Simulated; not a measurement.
# PbSe: band edges against volume, part 3 of 4

Aim: follow the gap, extrema and masses of PbSe with volume. The cell was relaxed beforehand at this level; its volume lies 9.2 % under that of the starting entry.

DFT LDA, scalar-relativistic, plane waves, PAW.

So far, gap (eV): step 5 (effective masses, V/V0 1.06) 0.663; step 8 (V/V0 1.03) 0.610.

### Step 11. Curvature at the band edges, V/V0 0.97

File input.yaml:

```yaml
crystal:
  lattice:
    - [2.0781253098, -5.7370909851, 0.0]
    - [2.0781253098, 5.7370909851, 0.0]
    - [0.0, 0.0, 4.3446684818]
  atoms:
    - { symbol: Pb, position: [0.6243828986, 0.3756171014, 0.75] }
    - { symbol: Pb, position: [0.3756171014, 0.6243828986, 0.25] }
    - { symbol: Se, position: [0.8676602006, 0.1323397994, 0.75] }
    - { symbol: Se, position: [0.1323397994, 0.8676602006, 0.25] }
kpoints:
  mp_grid: { grid: [8, 8, 6] }
hamiltonian:
  xc: lda
scf:
  occupations: { method: gaussian, width: 0.01 }
  n_extra_bands: 10
output:
  eigenvalues: true
  eigenstates:
    kpoints:
      - [0.207600699, 0.207600699, 0.0]
      - [0.21024665, 0.21024665, 0.0]
      - [0.200296008, 0.21490539, 0.0]
      - [0.207600699, 0.207600699, 0.005531804]
      - [0.204306472, 0.214636866, 0.0]
      - [0.214636866, 0.204306472, 0.0]
      - [0.209471669, 0.209471669, 0.003911576]
      - [0.209471669, 0.209471669, -0.003911576]
      [... 257 more points cut here ...]
checkpoint:
  read: start.run
  write: ck
  compress: false
  write_wavefunctions: false
  write_every: 100000
```

The run is started by

```
dft run input.yaml --threads 4 --pin off --max-ram 8192MiB --backend cpu --events-out ev --progress --plain --runs-dir out
```

Numbers of over 12 decimals in the logs are rounded to 6 here.

Log:

```text
[...]
Crystal: 4 atoms, lattice volume = 103.598 Å³
Basis set: ecut = 420 eV, 2015 PW (Γ)
Bands: 40, of which v1, the nominal top of the filled ones, is band 30 counted from 1 (29 counted from 0)
Symmetry: 8 space group operations
[...]
k-points: 84 of 384
[...]
--- Band table (eV; the first three rows and the last of 84) ---
  k-point 0: bands = [... 26 lower, 7.3664, 7.6578, 8.1646, 9.0361, 13.8982, 14.0282, 14.5841, 15.0180, ... 6 higher]
  k-point 1: bands = [... 26 lower, 7.5863, 7.8712, 8.4885, 8.8158, 13.4580, 13.7628, 13.8867, 14.2764, ... 6 higher]
  k-point 2: bands = [... 26 lower, 8.1598, 8.3935, 8.8773, 9.2332, 12.0064, 12.1147, 12.4059, 12.7458, ... 6 higher]
  k-point 83: bands = [... 26 lower, 8.8211, 8.8211, 9.0930, 9.0930, 11.0039, 11.0039, 12.5855, 12.5855, ... 6 higher]
[key lines of the parts left out:]
SCF converged after 3 iterations
Free energy (F): -33973.129120 eV
Fermi energy:    10.148656 eV
```

Run time: 13 s. Hardware: 4 threads of Arm Neoverse V2, shared host; peak memory 0.74 GiB; 49 s of CPU time.

Principal masses from central differences at 0.008 and 0.03 1/Å; none where several bands meet, where no mass tensor could be fitted or where the gap at the point is too small for a parabola; further search points (duplicates, points on the flank of a listed extremum, points without a mass tensor) are left out. Band extrema:

```
      band           point      k1      k2  k3  valleys in the zone  degeneracy  E - E_VBM (eV)  direct gap there (eV)  m1 (m_e)  m2 (m_e)  m3 (m_e)  DOS mass of one valley (m_e)  conductivity mass (m_e)  non-parabolicity (1/eV)
conduction  Γ-SIGMA_0 0.73  0.2076  0.2076   0                    2           1          0.4966                 0.4979    0.0664    0.0932     0.127                        0.0923                   0.0891                      1.4
conduction  (0.39,-0.61,0)  0.3889  0.3889   0                    2           1          0.6245                  1.548    0.0605     0.524      1.22                         0.338                    0.156                      0.5
   valence  Γ-SIGMA_0 0.73   0.206   0.206   0                    2           1               0                 0.4975    0.0687     0.113     0.639                          0.17                     0.12                      2.2
```

At V/V0 = 0.97 the gap is 0.50 eV, from Γ–Σ0 at 0.73 to Γ–Σ0 at 0.73, against 0.61 eV (Γ–Σ0 at 0.74 to Γ–Σ0 at 0.75) at 1.03.

### Step 12. Another volume, V/V0 0.94

The next volume of the series.

The cell differs from the one that the last finished run ended in (a 6.102 → 6.067 Å, b 6.102 → 6.067 Å, c 4.345 → 4.279 Å, γ 140.2 → 140.4°).

File input.yaml:

```yaml
crystal:
  lattice:
    - [2.0552233223, -5.7078987829, 0.0]
    - [2.0552233223, 5.7078987829, 0.0]
    - [0.0, 0.0, 4.2789868228]
  atoms:
    - { symbol: Pb, position: [0.626348354, 0.373651646, 0.75] }
    - { symbol: Pb, position: [0.373651646, 0.626348354, 0.25] }
    - { symbol: Se, position: [0.8665900191, 0.1334099809, 0.75] }
    - { symbol: Se, position: [0.1334099809, 0.8665900191, 0.25] }
kpoints:
  mp_grid: { grid: [8, 8, 6] }
hamiltonian:
  xc: lda
scf:
  occupations: { method: gaussian, width: 0.02 }
output:
  forces: true
  stress: true
  eigenvalues: true
relax:
  adjacent_minimum: "off"
  f_tol: 0.001
  max_steps: 60
  cell: { stress_tol: 0.02, fix: [volume] }
```

Log:

```text
[...]
Crystal: 4 atoms, lattice volume = 100.394 Å³
Basis set: ecut = 420 eV, 1951 PW (Γ)
Bands: 36, of which v1, the nominal top of the filled ones, is band 30 counted from 1 (29 counted from 0)
Symmetry: 8 space group operations
[...]
k-points: 84 of 384
[...]
--- Relaxed structure (6 steps of the walk, 5 accepted, 1 SCFs on fresh bases) ---
[...]
cell:  # Å, volume = 100.3936 Å³
    - [2.056832, -5.652738, 0.0]
    - [2.056832, 5.652738, 0.0]
    - [0.0, 0.0, 4.317363]
  atoms:
    - { symbol: Pb, position: [0.622713, 0.377287, 0.750000] }
    - { symbol: Pb, position: [0.377287, 0.622713, 0.250000] }
    - { symbol: Se, position: [0.868600, 0.131400, 0.750000] }
    - { symbol: Se, position: [0.131400, 0.868600, 0.250000] }
[key lines of the parts left out:]
SCF converged after 5 iterations
Free energy (F): -33973.081343 eV
Fermi energy:    10.664570 eV
P = ⅓ Tr σ = 3.3595 GPa (33.595 kbar)
```

Wall time 26 s (4 threads); peak memory 0.57 GiB; 99 s of CPU time.

Relaxation path:

```
step  energy less that of the first step (eV)  largest force component (eV/Å)  pressure (GPa)  volume (Å³)
   1                                   0.0000                          0.2899            4.20       100.39
   2                                   0.0376                          0.4927            2.45       100.39
   3                                  -0.0173                          0.0050            3.37       100.39
   4                                  -0.0174                          0.0031            3.36       100.39
   5                                  -0.0174                          0.0011            3.36       100.39
   6                                  -0.0174                          0.0008            3.36       100.39
  7*                                  -0.0174                          0.0008            3.36       100.39
```

Relaxation steps marked * repeat the geometry before them on a plane-wave basis chosen anew for their cell, so energy and pressure can jump there. Relaxation step 2 was tried and not accepted.

Forces are held to the 8 operations that the run works with; a distortion that breaks them can't arise in this run.

```
conventional cell, symmetrised  before   after  change
                         a (Å)   4.110   4.114  +0.1 %
                         b (Å)  11.416  11.305  -1.0 %
                         c (Å)   4.279   4.317  +0.9 %
              volume (Å³/atom)   25.10   25.10  +0.0 %
```

The atoms that moved most (Å, as changes of fractional coordinates times the final cell):

```
atom     dx      dy     dz  length
 Pb2  0.000  -0.041  0.000   0.041
 Pb1  0.000   0.041  0.000   0.041
 Se4  0.000   0.023  0.000   0.023
 Se3  0.000  -0.023  0.000   0.023
```

The relaxed structure:

```cif
data_structure
_symmetry_space_group_name_H-M 'P 1'
_symmetry_Int_Tables_number 1
_cell_length_a 6.0153
_cell_length_b 6.0153
_cell_length_c 4.3174
_cell_angle_alpha 90.000
_cell_angle_beta 90.000
_cell_angle_gamma 140.011
_cell_volume 100.39
loop_
_atom_site_label
_atom_site_type_symbol
_atom_site_fract_x
_atom_site_fract_y
_atom_site_fract_z
_atom_site_occupancy
Pb1 Pb 0.62271 0.37729 0.75000 1
Pb2 Pb 0.37729 0.62271 0.25000 1
Se3 Se 0.86860 0.13140 0.75000 1
Se4 Se 0.13140 0.86860 0.25000 1
```

The relaxation ends with a largest force component of 7.7e-4 eV/Å.

### Step 13. Band mesh and path, band mesh 12×12×10, V/V0 0.94

File input.yaml:

```yaml
crystal:
  lattice:
    - [2.0568319199, -5.6527377114, 0.0]
    - [2.0568319199, 5.6527377114, 0.0]
    - [0.0, 0.0, 4.3173632841]
  atoms:
    - { symbol: Pb, position: [0.6227134443, 0.3772865557, 0.75] }
    - { symbol: Pb, position: [0.3772865557, 0.6227134443, 0.25] }
    - { symbol: Se, position: [0.868600088, 0.131399912, 0.75] }
    - { symbol: Se, position: [0.131399912, 0.868600088, 0.25] }
kpoints:
  mp_grid: { grid: [8, 8, 6] }
  band_path:
    path:
      - [[0.0, 0.0, 0.0], [-0.5, 0.5, 0.0], [-0.28309939, 0.71690061, 0.0]]
      - [[0.28309939, 0.28309939, 0.0], [0.0, 0.0, 0.0], [0.0, 0.0, 0.5], [0.28309939, 0.28309939, 0.5]]
      - [[-0.28309939, 0.71690061, 0.5], [-0.5, 0.5, 0.5], [-0.5, 0.5, 0.0]]
      - [[0.0, 0.0, 0.0], [0.0, 0.5, 0.0], [0.0, 0.5, 0.5], [0.0, 0.0, 0.5], [-0.5, 0.5, 0.5]]
    npoints: 8
hamiltonian:
  xc: lda
scf:
  occupations: { method: gaussian, width: 0.01 }
  n_extra_bands: 10
output:
  eigenvalues: true
  boltztrap: { nscf_kmesh: [12, 12, 10] }
checkpoint:
  read: start.run
  write: ck
  compress: false
  write_wavefunctions: false
  write_every: 100000
```

Log:

```text
[...]
Crystal: 4 atoms, lattice volume = 100.394 Å³
Basis set: ecut = 420 eV, 1947 PW (Γ)
Bands: 40, of which v1, the nominal top of the filled ones, is band 30 counted from 1 (29 counted from 0)
Symmetry: 8 space group operations
[...]
k-points: 84 of 384
[...]
--- Band table (eV; the first three rows and the last of 84) ---
  k-point 0: bands = [... 26 lower, 7.8242, 8.0431, 8.6012, 9.4664, 14.3806, 14.5092, 15.1714, 15.5603, ... 6 higher]
  k-point 1: bands = [... 26 lower, 8.0487, 8.2650, 8.9399, 9.2465, 13.9549, 14.3279, 14.4387, 14.7968, ... 6 higher]
  k-point 2: bands = [... 26 lower, 8.6316, 8.8140, 9.3818, 9.7092, 12.4860, 12.6910, 12.9319, 13.2326, ... 6 higher]
  k-point 83: bands = [... 26 lower, 9.3451, 9.3451, 9.5551, 9.5551, 11.5745, 11.5745, 13.1442, 13.1442, ... 6 higher]
[key lines of the parts left out:]
SCF converged after 3 iterations
Free energy (F): -33973.081343 eV
Fermi energy:    10.664569 eV
```

Elapsed: 13 s, on 4 threads; peak memory 0.7 GiB.

### Step 14. Curvature at the band edges, V/V0 0.94

input.yaml, the sections that differ from step 13:

```yaml
kpoints:
  mp_grid: { grid: [8, 8, 6] }
output:
  eigenvalues: true
  eigenstates:
    kpoints:
      - [0.205641828, 0.205716293, 0.0]
      - [0.208260668, 0.208335133, 0.0]
      - [0.198444539, 0.212913582, 0.0]
      - [0.205641828, 0.205716293, 0.005497038]
      - [0.202404375, 0.212657344, 0.0]
      - [0.212582879, 0.20247884, 0.0]
      - [0.207493627, 0.207568092, 0.003886993]
      - [0.207493627, 0.207568092, -0.003886993]
      [... 257 more points cut here ...]
# crystal, hamiltonian, scf, checkpoint: as in step 13
```

Log:

```text
[...]
Crystal: 4 atoms, lattice volume = 100.394 Å³
Basis set: ecut = 420 eV, 1947 PW (Γ)
Bands: 40, of which v1, the nominal top of the filled ones, is band 30 counted from 1 (29 counted from 0)
Symmetry: 8 space group operations
[...]
k-points: 84 of 384
[...]
--- Band table (eV; the first three rows and the last of 84) ---
  k-point 0: bands = [... 26 lower, 7.8242, 8.0431, 8.6012, 9.4664, 14.3806, 14.5092, 15.1714, 15.5603, ... 6 higher]
  k-point 1: bands = [... 26 lower, 8.0487, 8.2650, 8.9399, 9.2465, 13.9549, 14.3279, 14.4387, 14.7968, ... 6 higher]
  k-point 2: bands = [... 26 lower, 8.6316, 8.8140, 9.3818, 9.7092, 12.4860, 12.6910, 12.9319, 13.2326, ... 6 higher]
  k-point 83: bands = [... 26 lower, 9.3451, 9.3451, 9.5551, 9.5551, 11.5745, 11.5745, 13.1442, 13.1442, ... 6 higher]
[key lines of the parts left out:]
SCF converged after 3 iterations
Free energy (F): -33973.081343 eV
Fermi energy:    10.664569 eV
```

The job ended after 11 s (4 threads; peak memory 0.73 GiB).

At V/V0 = 0.94 the gap is 0.44 eV, from Γ–Σ0 at 0.72 to Γ–Σ0 at 0.73, against 0.50 eV (Γ–Σ0 at 0.73 to Γ–Σ0 at 0.73) at 0.97.

### Step 15. Another volume, V/V0 0.9

The next volume of the series.

The cell differs from the one that the last finished run ended in (a 6.015 → 5.979 Å, b 6.015 → 5.979 Å, c 4.317 → 4.217 Å, γ 140.0 → 140.4°).

File input.yaml:

```yaml
crystal:
  lattice:
    - [2.0256476516, -5.6257593225, 0.0]
    - [2.0256476516, 5.6257593225, 0.0]
    - [0.0, 0.0, 4.2174101057]
  atoms:
    - { symbol: Pb, position: [0.626348354, 0.373651646, 0.75] }
    - { symbol: Pb, position: [0.373651646, 0.626348354, 0.25] }
    - { symbol: Se, position: [0.8665900191, 0.1334099809, 0.75] }
    - { symbol: Se, position: [0.1334099809, 0.8665900191, 0.25] }
kpoints:
  mp_grid: { grid: [8, 8, 6] }
hamiltonian:
  xc: lda
scf:
  occupations: { method: gaussian, width: 0.02 }
output:
  forces: true
  stress: true
  eigenvalues: true
relax:
  adjacent_minimum: "off"
  f_tol: 0.001
  max_steps: 60
  cell: { stress_tol: 0.02, fix: [volume] }
```

Log:

```text
[...]
Crystal: 4 atoms, lattice volume = 96.122 Å³
Basis set: ecut = 420 eV, 1879 PW (Γ)
Bands: 36, of which v1, the nominal top of the filled ones, is band 30 counted from 1 (29 counted from 0)
Symmetry: 8 space group operations
[...]
k-points: 84 of 384
[...]
--- Relaxed structure (7 steps of the walk, 6 accepted, 1 SCFs on fresh bases) ---
[...]
cell:  # Å, volume = 96.1216 Å³
    - [2.026895, -5.546146, 0.0]
    - [2.026895, 5.546146, 0.0]
    - [0.0, 0.0, 4.275316]
  atoms:
    - { symbol: Pb, position: [0.620799, 0.379201, 0.750000] }
    - { symbol: Pb, position: [0.379201, 0.620799, 0.250000] }
    - { symbol: Se, position: [0.869566, 0.130434, 0.750000] }
    - { symbol: Se, position: [0.130434, 0.869566, 0.250000] }
[key lines of the parts left out:]
SCF converged after 5 iterations
Free energy (F): -33972.951124 eV
Fermi energy:    11.413726 eV
P = ⅓ Tr σ = 6.5494 GPa (65.494 kbar)
```

The job ended after 28 s (4 threads; peak memory 0.57 GiB).

The relaxation ends with a largest force component of 3.1e-5 eV/Å.

### Step 16. Bands over the whole zone, band mesh 12×12×10, V/V0 0.9

File input.yaml:

```yaml
crystal:
  lattice:
    - [2.0268953097, -5.5461460997, 0.0]
    - [2.0268953097, 5.5461460997, 0.0]
    - [0.0, 0.0, 4.275316434]
  atoms:
    - { symbol: Pb, position: [0.6207993498, 0.3792006502, 0.75] }
    - { symbol: Pb, position: [0.3792006502, 0.6207993498, 0.25] }
    - { symbol: Se, position: [0.8695664045, 0.1304335955, 0.75] }
    - { symbol: Se, position: [0.1304335955, 0.8695664045, 0.25] }
kpoints:
  mp_grid: { grid: [8, 8, 6] }
  band_path:
    path:
      - [[0.0, 0.0, 0.0], [-0.5, 0.5, 0.0], [-0.28339028, 0.71660972, 0.0]]
      - [[0.28339028, 0.28339028, 0.0], [0.0, 0.0, 0.0], [0.0, 0.0, 0.5], [0.28339028, 0.28339028, 0.5]]
      - [[-0.28339028, 0.71660972, 0.5], [-0.5, 0.5, 0.5], [-0.5, 0.5, 0.0]]
      - [[0.0, 0.0, 0.0], [0.0, 0.5, 0.0], [0.0, 0.5, 0.5], [0.0, 0.0, 0.5], [-0.5, 0.5, 0.5]]
    npoints: 8
hamiltonian:
  xc: lda
scf:
  occupations: { method: gaussian, width: 0.01 }
  n_extra_bands: 10
output:
  eigenvalues: true
  boltztrap: { nscf_kmesh: [12, 12, 10] }
checkpoint:
  read: start.run
  write: ck
  compress: false
  write_wavefunctions: false
  write_every: 100000
```

Log:

```text
[...]
Crystal: 4 atoms, lattice volume = 96.122 Å³
Basis set: ecut = 420 eV, 1871 PW (Γ)
Bands: 40, of which v1, the nominal top of the filled ones, is band 30 counted from 1 (29 counted from 0)
Symmetry: 8 space group operations
[...]
k-points: 84 of 384
[...]
--- Band table (eV; the first three rows and the last of 84) ---
  k-point 0: bands = [... 26 lower, 8.4677, 8.6004, 9.2228, 10.0869, 15.0898, 15.1947, 16.0185, 16.3621, ... 6 higher]
  k-point 1: bands = [... 26 lower, 8.7001, 8.8350, 9.5896, 9.8681, 14.6794, 15.1400, 15.2189, 15.5589, ... 6 higher]
  k-point 2: bands = [... 26 lower, 9.3006, 9.4224, 10.1099, 10.4010, 13.1907, 13.5123, 13.6855, 13.9422, ... 6 higher]
  k-point 83: bands = [... 26 lower, 10.0848, 10.0848, 10.2257, 10.2257, 12.4122, 12.4122, 13.9442, 13.9442, ... 6 higher]
[key lines of the parts left out:]
SCF converged after 3 iterations
Free energy (F): -33972.951124 eV
Fermi energy:    11.413725 eV
```

Wall time 12 s (4 threads); peak memory 0.68 GiB.

### Step 17. Curvature at the band edges, V/V0 0.9

input.yaml, the sections that differ from step 16:

```yaml
kpoints:
  mp_grid: { grid: [8, 8, 6] }
output:
  eigenvalues: true
  eigenstates:
    kpoints:
      - [0.202642059, 0.202619636, 0.0]
      - [0.205222782, 0.205200359, 0.0]
      - [0.195580487, 0.209681208, 0.0]
      - [0.202642059, 0.202619636, 0.005443502]
      - [0.19947362, 0.209437768, 0.0]
      - [0.209460192, 0.199451197, 0.0]
      - [0.204466906, 0.204444483, 0.003849137]
      - [0.204466906, 0.204444483, -0.003849137]
      [... 257 more points cut here ...]
# crystal, hamiltonian, scf, checkpoint: as in step 16
```

Log:

```text
[...]
Crystal: 4 atoms, lattice volume = 96.122 Å³
Basis set: ecut = 420 eV, 1871 PW (Γ)
Bands: 40, of which v1, the nominal top of the filled ones, is band 30 counted from 1 (29 counted from 0)
Symmetry: 8 space group operations
[...]
k-points: 84 of 384
[...]
--- Band table (eV; the first three rows and the last of 84) ---
  k-point 0: bands = [... 26 lower, 8.4677, 8.6004, 9.2228, 10.0869, 15.0898, 15.1947, 16.0185, 16.3621, ... 6 higher]
  k-point 1: bands = [... 26 lower, 8.7001, 8.8350, 9.5896, 9.8681, 14.6794, 15.1400, 15.2189, 15.5589, ... 6 higher]
  k-point 2: bands = [... 26 lower, 9.3006, 9.4224, 10.1099, 10.4010, 13.1907, 13.5123, 13.6855, 13.9422, ... 6 higher]
  k-point 83: bands = [... 26 lower, 10.0848, 10.0848, 10.2257, 10.2257, 12.4122, 12.4122, 13.9442, 13.9442, ... 6 higher]
[key lines of the parts left out:]
SCF converged after 3 iterations
Free energy (F): -33972.951124 eV
Fermi energy:    11.413725 eV
```

Run time: 11 s. Hardware: 4 threads; peak memory 0.71 GiB; 44 s of CPU time.

Principal masses from central differences at 0.008 and 0.03 1/Å; none where several bands meet, where no mass tensor could be fitted or where the gap at the point is too small for a parabola; further search points (duplicates, points on the flank of a listed extremum, points without a mass tensor) are left out. Band extrema:

```
      band              point      k1      k2      k3  valleys in the zone  degeneracy  E - E_VBM (eV)  direct gap there (eV)  m1 (m_e)  m2 (m_e)  m3 (m_e)  DOS mass of one valley (m_e)  conductivity mass (m_e)  non-parabolicity (1/eV)
conduction     Γ-SIGMA_0 0.72  0.2026  0.2026       0                    2           1           0.375                 0.3754    0.0466    0.0876     0.116                         0.078                   0.0723                      1.8
conduction  (-0.66,0.34,0.19)  0.3356  0.3356  0.1939                    4           1          0.5422                 0.9119    0.0656     0.115      1.14                         0.205                    0.121                      1.1
conduction     (-0.61,0.39,0)  0.3883  0.3883       0                    2           1          0.4925                  1.518    0.0502     0.442      1.01                         0.282                     0.13                     0.54
   valence     Γ-SIGMA_0 0.71  0.2002  0.2037       0                    2           1               0                 0.3753    0.0479     0.108     0.512                         0.138                   0.0934                      2.4
```

At V/V0 = 0.9 the gap is 0.38 eV, from Γ–Σ0 at 0.71 to Γ–Σ0 at 0.72, against 0.44 eV (Γ–Σ0 at 0.72 to Γ–Σ0 at 0.73) at 0.94.

(Part 3 of 4 ends here.)

[Launcher and loader lines and one remark on files are left out of these logs.]

[Logs are printed without paths, hosts, clocks, repeated set-up lines and the standing remarks that a program may print on its own settings, such as how far it seeks lower states.]

[Hosts, paths, dates, database ids (printed as entryN), source tags and the programs' standing remarks are cut or masked in the printed files.]
